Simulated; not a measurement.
# C_N in GaN (P6_3mc), charge 0, part 2 of 2

One charge state (0) of a substitutional impurity in GaN (P6_3mc), run in a cell of 72 host atoms with 1 N taken out and 1 C put in.

Plane-wave PAW DFT, r2SCAN; relaxation and single points of a defect supercell.

So far: Set-up; Relaxation, r2SCAN.

**2. Relaxation, r2SCAN (continued)**

Level of this step: plane-wave PAW DFT, r2SCAN; relaxation of all atoms of a defect supercell; PAW set soft_1.

The steps of the relaxation:

| step | energy less that of the first step (eV) | largest force component (eV/Å) |
| --- | --- | --- |
| 1 | 0.0000 | 1.5733 |
| 2 | -1.3501 | 0.7908 |
| 3 | -1.5180 | 1.5606 |
| 4 | -1.8024 | 0.1736 |
| 5 | -1.8102 | 0.0442 |
| 6 | -1.8107 | 0.0231 |
| 7 | -1.8107 | 0.0380 |
| 8 | -1.8108 | 0.0062 |

The atoms that moved most (Å, from the sites as typed, ahead of the random displacement, the mean shift of all atoms taken out):

| atom | dx | dy | dz | length |
| --- | --- | --- | --- | --- |
| Ga34 | -0.021 | 0.010 | 0.058 | 0.062 |
| Ga26 | -0.055 | -0.016 | 0.003 | 0.057 |
| Ga58 | -0.014 | 0.054 | 0.003 | 0.056 |
| Ga33 | 0.039 | -0.023 | -0.024 | 0.051 |
| N60 | 0.025 | 0.007 | -0.037 | 0.045 |
| N28 | 0.007 | -0.025 | -0.037 | 0.045 |
| N40 | -0.012 | 0.007 | 0.037 | 0.039 |
| N3 | -0.028 | -0.024 | -0.005 | 0.037 |

The largest force component ends at 0.0062 eV/Å, within the tolerance of 0.02 eV/Å. The energy fell by 1.81 eV, counted from the randomly displaced start.

Neighbours of C35 at the end:

| atom | distance (Å) |
| --- | --- |
| Ga33 | 1.955 |
| Ga58 | 1.965 |
| Ga26 | 1.966 |
| Ga34 | 2.004 |
| N36 | 3.164 |
| N27 | 3.166 |
| N59 | 3.166 |
| N43 | 3.192 |
| N11 | 3.194 |
| N60 | 3.201 |
| N28 | 3.201 |
| N32 | 3.210 |
| N64 | 3.211 |
| N67 | 3.217 |
| N3 | 3.219 |
| N40 | 3.239 |

**3. Levels and charges at this geometry**

Defect states can disperse in a cell of this size, so the energy is taken again at a 2×2×2 shifted mesh, on the relaxed structure. This run also reports how far each state near the gap is spread, and the spin density at the nuclei.

The sampling is now a 2×2×2 shifted mesh.

q0_M1.point/input.yaml

```yaml
crystal:
  checkpoint: "../q0_M1.relax.run"
  host: checkpoint
basis:
  ecutwfc: 500
  xc_grid: 2
hamiltonian:
  xc: r2scan
  pseudopotentials: { kind: paw, paw: { folder: soft_1 } }
kpoints:
  mp_grid: { grid: [2, 2, 2], shift: [0.5, 0.5, 0.5] }
magnetization:
  spin_polarized: true
  initial_magnetization: 1
  spin_locking: { lock_magnetization: hard }
scf:
  occupations: { method: fermi_dirac, width: 0.01 }
  max_iter: 80
output:
  forces: true
  eigenvalues: true
  charged_corrections:
    epsilon: [5.83, 5.83, 6.02]
    static_epsilon: [10.1, 10.1, 11.19]
    defect_position: [0.555556, 0.444444, 0.437947]
  eigenstates: { localisation: true }
  populations: true
  efg: {}
checkpoint:
  read: "../q0_M1.relax.run"
  write: "../q0_M1.point.run"
  compress: false
  write_wavefunctions: false
  write_every: 100000
```

Command:

```
$ dft run input.yaml --threads 4 --pin off --max-ram 15073MiB --backend cpu --events-out ev --progress --plain --runs-dir out
```

Numbers of over 12 decimals in the logs are rounded to 6 here.

The program printed:

```text
[...]
crystal.checkpoint: the structure is that of <dir>, a `relax` run, at its step 8: its result, under r2scan at a charge of 0 e; 72 atoms read, 0 with a starting moment; crystal.structure_sha256 for this input is
[...]
Crystal: 72 atoms, lattice volume = 818.845 Å³
Basis set: ecut = 500 eV, 20899 PW (Γ), exchange–correlation on 144×144×160 points (8 copies of the dense FFT grid, shifted against one another)
Bands: 396, of which v1, the nominal top of the filled ones, is band 324 counted from 1 (323 counted from 0)
Symmetry: 1 space group operations
[...]
k-points: 4 of 8 (time reversal used)
[...]
Stability of the state it starts from, as read at its close in the collinear treatment: not read, because the mixer in use, unlike msr1, does not test its closes by its own steps (another_mixer); its run was given moments
Starting moments: Σ|m| = 1 μB on 72 of 72 sites; this step starts from the density that it was given
[...]
SCF iter  14: F=-150213.007341 eV  HF=-150213.007341 eV  |F-HF|=9.60e-10  |Δ(HF+E_count)|=   6.29e-9  Δρ=4.55e-7 (↑4.17e-7 ↓4.55e-7)  dr2=2.64e-9  dr2_τ=2.35e-11  dr2_m=9.36e-11  M=1.000 μB ∫|m|=1.163 μB  ethr=1.00e-12  ⟨swp⟩=3.6  Hψ=8689  notcnv=0
SCF 1 converged in 14 iterations: F = -150213.007341 eV  dr2 = 2.64e-9
[...]
this state was not tested for a lower state beside it, because the mixer in use, unlike msr1, does not test its closes by its own steps (another_mixer; see scf.mixing.algorithm and scf.lower_state_search)
SCF converged after 14 iterations
Magnetization: 1.0000 μB (324.0000 up, 323.0000 down)
Absolute magnetization: 1.1654 μB (∫|ρ↑−ρ↓|, with the PAW one-centre terms)
[...]
Per-site moments (μB) at R_I (Å): [(8.256539498941163e-5, 0.802100), (-4.0050132456047673e-7, 0.801489), (0.00245287, 0.794381), [... 69 left out ...]
Free energy (F): -150213.007341 eV
[...]
Internal energy: -150213.007335 eV  (E = F + TS)
E sigma→0 (E₀):  -150213.007338 eV
Entropy (-TS):   -0.000006 eV (-0.000 meV/atom)
Fermi energy:    9.699100 (↑ 11.139897, ↓ 9.699097) eV
[...]
--- Forces (eV/Å), atoms counted from 1 ---
  atom   1  Ga    -0.00980640    -0.00128726     0.00791732
  atom   2  Ga     0.00351648    -0.00578527    -0.00507411
  [... 8 atoms left out ...]
  atom  11  N      0.00392256     0.00963629    -0.00148556
  [... 14 atoms left out ...]
  atom  26  Ga    -0.01012521    -0.02917123    -0.00078744
  atom  27  N      0.01522313    -0.00639752    -0.01286304
  [... 5 atoms left out ...]
  atom  33  Ga    -0.01029850    -0.00237912    -0.00058975
  atom  34  Ga    -0.00788837    -0.01310008    -0.00522373
  atom  35  C      0.06441861     0.01663784     0.00778821
  atom  36  N     -0.00958888    -0.00116080    -0.00383421
  [... 6 atoms left out ...]
  atom  43  N      0.00291552    -0.01211511     0.00034581
  [... 14 atoms left out ...]
  atom  58  Ga    -0.00435819    -0.02612151    -0.02088747
  atom  59  N      0.02622646     0.00231786     0.00892972
  [... 13 atoms left out ...]
  max |Σ_I F_I| component: 2.90e-3 eV/Å
--- PAW observables at the nuclei: V_zz in 10²¹ V/m², potentials from the cell's mean, atoms counted from 1 ---
  [... 20 lines on atoms farther from the defect left out ...]
  atom  11  N  V_zz =    +0.654411   η = 0.4614   by run symmetry: allowed
            electrostatic potential = -517.776153 V   contact ρ = 1412.526999 e/Å³   contact ρ_s (e/Å³): all electrons +0.110891, valence +0.182823
  [... 28 lines on atoms farther from the defect left out ...]
  atom  26  Ga V_zz =    -3.450673   η = 0.8976   by run symmetry: allowed
[...]
atom  27  N  V_zz =    +0.727900   η = 0.2175   by run symmetry: allowed
[...]
atom  33  Ga V_zz =    -5.410282   η = 0.4618   by run symmetry: allowed
[...]
atom  34  Ga V_zz =    -1.608062   η = 0.5690   by run symmetry: allowed
[...]
atom  35  C  V_zz =    +4.080707   η = 0.0505   by run symmetry: allowed
[...]
atom  36  N  V_zz =    +0.511995   η = 0.3501   by run symmetry: allowed
[...]
atom  43  N  V_zz =    +0.747649   η = 0.4130   by run symmetry: allowed
[...]
atom  58  Ga V_zz =    -4.000741   η = 0.7555   by run symmetry: allowed
[...]
atom  59  N  V_zz =    +0.615145   η = 0.2669   by run symmetry: allowed
[...]
--- Band table (eV; the first three rows and the last of 8) ---
[...]
[... further k-points left out ...]
--- Löwdin populations: 72 sites ---
  site symbol       q [e]    m [muB]
     0     Ga     12.1446    -0.0002
     1     Ga     12.1456    -0.0028
  [... 8 atoms left out ...]
    10      N      5.8026     0.0657
  [... 14 atoms left out ...]
    25     Ga     12.2014     0.0031
    26      N      5.7991     0.0768
  [... 5 atoms left out ...]
    32     Ga     12.2089    -0.0138
    33     Ga     12.1877     0.0263
    34      C      4.7883     0.5059
    35      N      5.8020     0.0636
  [... 6 atoms left out ...]
    42      N      5.8011     0.0714
  [... 14 atoms left out ...]
    57     Ga     12.2039    -0.0009
    58      N      5.8004     0.0712
  [... 13 atoms left out ...]
  spilling = 0.001712 (of n_electrons = 647.000000)
```

Run time: 7.2 min. Hardware: 4 threads of Arm Neoverse V2, shared host; peak memory 8 GiB.

Reading the cycles: dr2 is the Hartree energy of the density residual (eV), the measure of convergence; HF is the Harris–Foulkes estimate of the energy, which meets the free energy F at convergence.

Under r2SCAN at a 2×2×2 shifted mesh the largest force component on this structure is 0.06 eV/Å.

From eigenstates.tsv, first k-point; energies on the run's zero. The participation number counts the atoms that a state is spread over, of 72; bands count from 0.

| spin | band | energy (eV) | occupation | participation | largest share on | share |
| --- | --- | --- | --- | --- | --- | --- |
| down | 317 | 8.816 | 1.00 | 41.0 | N19 | 0.04 |
| down | 318 | 8.856 | 1.00 | 42.5 | N44 | 0.04 |
| down | 319 | 8.984 | 1.00 | 42.6 | N51 | 0.04 |
| down | 320 | 9.060 | 1.00 | 41.6 | N55 | 0.04 |
| down | 321 | 9.144 | 1.00 | 17.6 | C35 | 0.19 |
| down | 322 | 9.360 | 1.00 | 15.7 | C35 | 0.21 |
| down | 323 | 9.900 | 0.00 | 6.9 | C35 | 0.35 |
| down | 324 | 13.393 | 0.00 | 68.6 | N8 | 0.02 |
| down | 325 | 14.149 | 0.00 | 60.1 | N48 | 0.02 |
| down | 326 | 14.222 | 0.00 | 59.7 | N39 | 0.04 |
| down | 327 | 14.400 | 0.00 | 69.6 | Ga58 | 0.02 |
| up | 318 | 8.822 | 1.00 | 42.0 | N44 | 0.04 |
| up | 319 | 8.924 | 1.00 | 42.0 | C35 | 0.06 |
| up | 320 | 8.967 | 1.00 | 39.0 | C35 | 0.07 |
| up | 321 | 9.053 | 1.00 | 21.5 | C35 | 0.16 |
| up | 322 | 9.212 | 1.00 | 34.4 | C35 | 0.10 |
| up | 323 | 9.287 | 1.00 | 20.5 | C35 | 0.17 |
| up | 324 | 13.376 | 0.00 | 68.8 | N8 | 0.02 |
| up | 325 | 14.119 | 0.00 | 60.1 | N16 | 0.02 |
| up | 326 | 14.201 | 0.00 | 60.0 | N39 | 0.03 |
| up | 327 | 14.392 | 0.00 | 69.6 | Ga58 | 0.02 |
| up | 328 | 14.428 | 0.00 | 65.4 | Ga5 | 0.03 |

Under r2SCAN at the first k-point of a 2×2×2 shifted mesh, the highest filled state is spin down, spread over 16 of 72 atoms, and the lowest empty one, 0.54 eV above it, is spin down, spread over 7 of 72 atoms.

Löwdin populations of the atoms near the centre, and their excess over far atoms of the same element, which can also hold differences between inequivalent host sites (the log counts sites from 0):

| atom | distance from the centre (Å) | electrons | excess |
| --- | --- | --- | --- |
| C35 | 0.03 | 4.788 | - |
| Ga58 | 1.96 | 12.204 | 0.055 |
| Ga26 | 1.96 | 12.201 | 0.052 |
| Ga34 | 1.99 | 12.188 | 0.039 |
| Ga33 | 1.99 | 12.209 | 0.060 |
| N27 | 3.17 | 5.799 | -0.020 |
| N59 | 3.17 | 5.800 | -0.018 |
| N43 | 3.18 | 5.801 | -0.018 |

The largest moments in the atoms' spheres: C35 0.30, N27 0.06, N43 0.06, N59 0.06, N11 0.05, N36 0.05 μB.

Contact couplings A = (2/3) μ0 ge μB gN μN ρs / (2S h), for each element's most abundant magnetic isotope:

| atom | isotope | distance from the centre (Å) | contact spin density (e/Å³) | A (MHz) |
| --- | --- | --- | --- | --- |
| Ga33 | 69Ga | 1.99 | -0.563 | -89.7 |
| Ga58 | 69Ga | 1.96 | -0.393 | -62.6 |
| C35 | 13C | 0.03 | 0.362 | 60.4 |
| Ga26 | 69Ga | 1.96 | -0.352 | -56.1 |
| Ga34 | 69Ga | 1.99 | -0.153 | -24.4 |
| Ga50 | 69Ga | 3.70 | -0.126 | -20.1 |
| Ga41 | 69Ga | 3.72 | -0.120 | -19.1 |
| Ga9 | 69Ga | 3.72 | -0.115 | -18.3 |
| Ga25 | 69Ga | 3.74 | -0.0862 | -13.8 |
| Ga66 | 69Ga | 3.74 | -0.0836 | -13.3 |

From the caveats of place-levels on the r2SCAN run of this state at a 2×2×2 shifted mesh, each cut to its opening words:

- charge 0 (1 μB): flagged: stability check not made

**4. Outcome**

```
charge                                                                 : 0
total moment                                                           : 1.00 μB, locked in the input
energy gained in the first finished relaxation of this state as set up : 1.81 eV, from the randomly displaced start
largest displacement from the ideal sites                              : 0.06 Å
neighbours of C35                                                      : Ga 1.95, Ga 1.96, Ga 1.97, Ga 2.00, N 3.16, N 3.17, N 3.17, N 3.19, N 3.19, N 3.20, N 3.20, N 3.21, N 3.21, N 3.22 Å
move of C35 off its site                                               : 0.02 Å
highest filled state at the first k-point                              : spin down, spread over 16 of 72 atoms
lowest empty state at the first k-point                                : 0.54 eV above it, spin down, spread over 7 of 72 atoms
largest moment in an atom's sphere                                     : 0.30 μB on C35
largest contact hyperfine coupling                                     : -90 MHz (69Ga, Ga33)
```

**Reading.** At charge 0 the cell relaxes by 1.81 eV from its start (a figure that depends in part on that start) in its first finished relaxation; after the last one (r2SCAN) atoms stand up to 0.06 Å from the ideal sites; at the first k-point the highest filled state is spread over 16 of 72 atoms and the lowest empty one lies 0.54 eV above it. place-levels (r2SCAN) holds charge 0 at 1 μB, and puts (+1/0) at -0.15 eV (with band filling) and (0/−1) at 0.40 eV above the valence top, with a gap of 2.35 eV. The energy fell by 1.811 eV from the randomly displaced start; against the sites as typed, Ga34 ends farthest off, by 0.06 Å, once the mean shift is taken out. What this leaves open: r2SCAN makes the gap too small and tends to spread out bound carriers.

[Logs are printed without paths, hosts, clocks, repeated set-up lines and the standing remarks that a program may print on its own settings, such as how far it seeks lower states.]

[Hosts, paths, dates, database ids (printed as entryN), source tags and the programs' standing remarks are cut or masked in the printed files.]

[A defect's name tells the site on which it was built; relaxed atoms can leave that site.]

[For some hosts the program warned that the k-mesh of the response run may be too coarse for force constants and the static dielectric constant; such warnings are not shown here.]
